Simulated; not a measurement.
# InAs (F-43m): the G0W0 gap against the k mesh

How dense a mesh does GW need for InAs (F-43m), and how does the time grow?

Method: G0W0 on r2SCAN, plane waves, PAW; PAW set soft_1.

This is a report of a sequence of runs, with most program output left out.

The database entry behind the starting cell differs from later determinations by our own check (about 0.4 % short), so it need not match the best structure at ambient conditions.

**1. The starting structure**

Symmetry: F-43m, No. 216, cubic system. The conventional cell has a = 6.036 Å, b = 6.036 Å, c = 6.036 Å, α = 90.00°, β = 90.00°, γ = 90.00°. Nearest to In lie 4 As at 2.61 Å. Nearest to As lie 4 In at 2.61 Å. Farther neighbours are not listed.

The cell and positions come from the Crystallography Open Database and are kept as given unless a step says otherwise.

**2. The 4×4×4 mesh**

G0W0 replaces the xc potential by the self-energy, built once from these orbitals. Only a window of levels is corrected, while the sums run over the empty bands that the input names. This step takes PAW set soft_1 files.

The input, input.yaml:

```yaml
crystal:
  lattice:
    - [0.0, 3.018, 3.018]
    - [3.018, 0.0, 3.018]
    - [3.018, 3.018, 0.0]
  atoms:
    - { symbol: In, position: [0.0, 0.0, 0.0] }
    - { symbol: As, position: [0.25, 0.25, 0.25] }
kpoints:
  mp_grid: { grid: [4, 4, 4] }
hamiltonian:
  xc: r2scan
  pseudopotentials: { kind: paw, paw: { folder: soft_1 } }
scf:
  occupations: { method: fixed }
gw:
  n_empty_bands: 124
  ecut_chi: 100
  qp_bands: [v2, c2]
  qp_kpoints: band_edges
  screening: { model: contour_deformation }
```

Started as:

```bash
dft run input.yaml --threads 3 --pin off --max-ram 92160MiB --backend cuda --events-out ev --progress --plain --runs-dir out --devices 1 --max-vram 13GiB
```

The job ended after 8.3 s (1 × NVIDIA H100 80GB HBM3 (shared by 6 runs) with 3 threads of AMD EPYC 7R13 (Zen 3), shared host; peak memory 1.2 GiB; 7 s of CPU time).

This step gave:

```yaml
bands_summed: 138
rpa_eps_infinity_on_this_mesh_eigenvalues: 606.4, 606.4, 606.4
plane_waves_in_the_screening_matrix: 137
q_points_in_the_mesh: 64
g0w0_gap_on_the_mesh: 0.5171 eV
k_of_the_valence_top: 0, 0, 0
k_of_the_conduction_bottom: 0, 0, 0
starting_gap_on_the_mesh: 0.2657 eV
z_at_the_valence_top: 0.7587
z_at_the_conduction_bottom: 0.7753
least_direct_g0w0_gap_on_the_computed_points: 0.5171 eV
```

The gap on the mesh goes from 0.27 eV to 0.52 eV, a correction of +0.25 eV. Between the two edge states, bare exchange in place of the xc potential would open the gap by 5.35 eV, and correlation takes back 5.10 eV.

**3. The 6×6×6 mesh**

A second mesh at equal bands and cutoff isolates the sampling error.

input.yaml, as its differences from that of step 2:

```diff
@@ -9,3 +9,3 @@
 kpoints:
-  mp_grid: { grid: [4, 4, 4] }
+  mp_grid: { grid: [6, 6, 6] }
 hamiltonian:
```

Elapsed: 24 s, on 1 × NVIDIA H100 80GB HBM3 (shared by 6 runs) with 3 threads; peak memory 1.3 GiB; 27 s of CPU time.

Numbers from this step:

```yaml
bands_summed: 138
rpa_eps_infinity_on_this_mesh_eigenvalues: 176.6, 176.6, 176.6
plane_waves_in_the_screening_matrix: 137
q_points_in_the_mesh: 216
g0w0_gap_on_the_mesh: 0.5200 eV
k_of_the_valence_top: 0, 0, 0
k_of_the_conduction_bottom: 0, 0, 0
starting_gap_on_the_mesh: 0.2759 eV
z_at_the_valence_top: 0.7419
z_at_the_conduction_bottom: 0.7606
least_direct_g0w0_gap_on_the_computed_points: 0.5200 eV
```

Against the run with 4×4×4 mesh, 124 empty bands, screening to 100 eV, PAW set soft_1 files, the gap moves by +0.003 eV.

**4. The 8×8×8 mesh**

input.yaml, as its differences from that of step 3:

```diff
@@ -9,3 +9,3 @@
 kpoints:
-  mp_grid: { grid: [6, 6, 6] }
+  mp_grid: { grid: [8, 8, 8] }
 hamiltonian:
```

Wall time 44 s (1 × NVIDIA H100 80GB HBM3 (shared by 6 runs) with 3 threads); peak memory 1.4 GiB; 64 s of CPU time.

This step gave:

| Item | Value |
| --- | --- |
| bands summed | 138 |
| RPA ε∞ on this mesh (eigenvalues) | 79.96, 79.96, 79.96 |
| plane waves in the screening matrix | 137 |
| G0W0 gap on the mesh | 0.5293 eV |
| k of the valence top | 0, 0, 0 |
| k of the conduction bottom | 0, 0, 0 |
| starting gap on the mesh | 0.2776 eV |
| least direct G0W0 gap on the computed points | 0.5293 eV |

Against the run with 6×6×6 mesh, 124 empty bands, screening to 100 eV, PAW set soft_1 files, the gap moves by +0.009 eV.

**5. The meshes together**

Times are wall times on 1 × NVIDIA H100 80GB HBM3 (shared by 6 runs) with 3 threads of AMD EPYC 7R13 (Zen 3), shared host, good to a factor of about two.

```tsv
mesh	points	irreducible	start (eV)	G0W0 (eV)	shift (eV)	RPA ε∞ (mean)	time
4×4×4	64	8	0.266	0.517	+0.251	606.37	8.3 s
6×6×6	216	16	0.276	0.520	+0.244	176.58	24 s
8×8×8	512	29	0.278	0.529	+0.252	79.96	44 s
```

**6. What came out**

* 4×4×4: 0.517 eV (shift +0.251)
* 6×6×6: 0.520 eV (shift +0.244)
* 8×8×8: 0.529 eV (shift +0.252)
* settings: r2SCAN start, 124 empty bands, 100 eV

What this shows: The shift is +0.25 eV on 4×4×4 and +0.25 eV on 8×8×8; the last step moves it by +0.008 eV. The RPA ε∞ (mean) ranges from 79.96 to 606.37 and ends at 79.96; the coarsest mesh overstates it. From 64 to 512 points the time grows 5.3-fold. Bands and cutoff are modest here, so the values stand off the basis limit. The RPA ε∞ on this mesh reaches over 25; with a narrow direct gap a coarse mesh can overstate it, and the correction is then too small. The many-body steps are scalar-relativistic: spin-orbit coupling is not in them.

[Paths, hosts, dates, memory and timing lines, banners, echoed tables and standing remarks are left out of the program output.]

[Logs are printed without paths, hosts, clocks, repeated set-up lines and the standing remarks that a program may print on its own settings, such as how far it seeks lower states.]

[Runs of the session that timed out or met a known fault of the program may be left out.]

[Cells called generated may have been cut or substituted from an entry of the Crystallography Open Database or the Materials Project.]

[Hosts, paths, dates, database ids (printed as entryN), source tags and the programs' standing remarks are cut or masked in the printed files.]
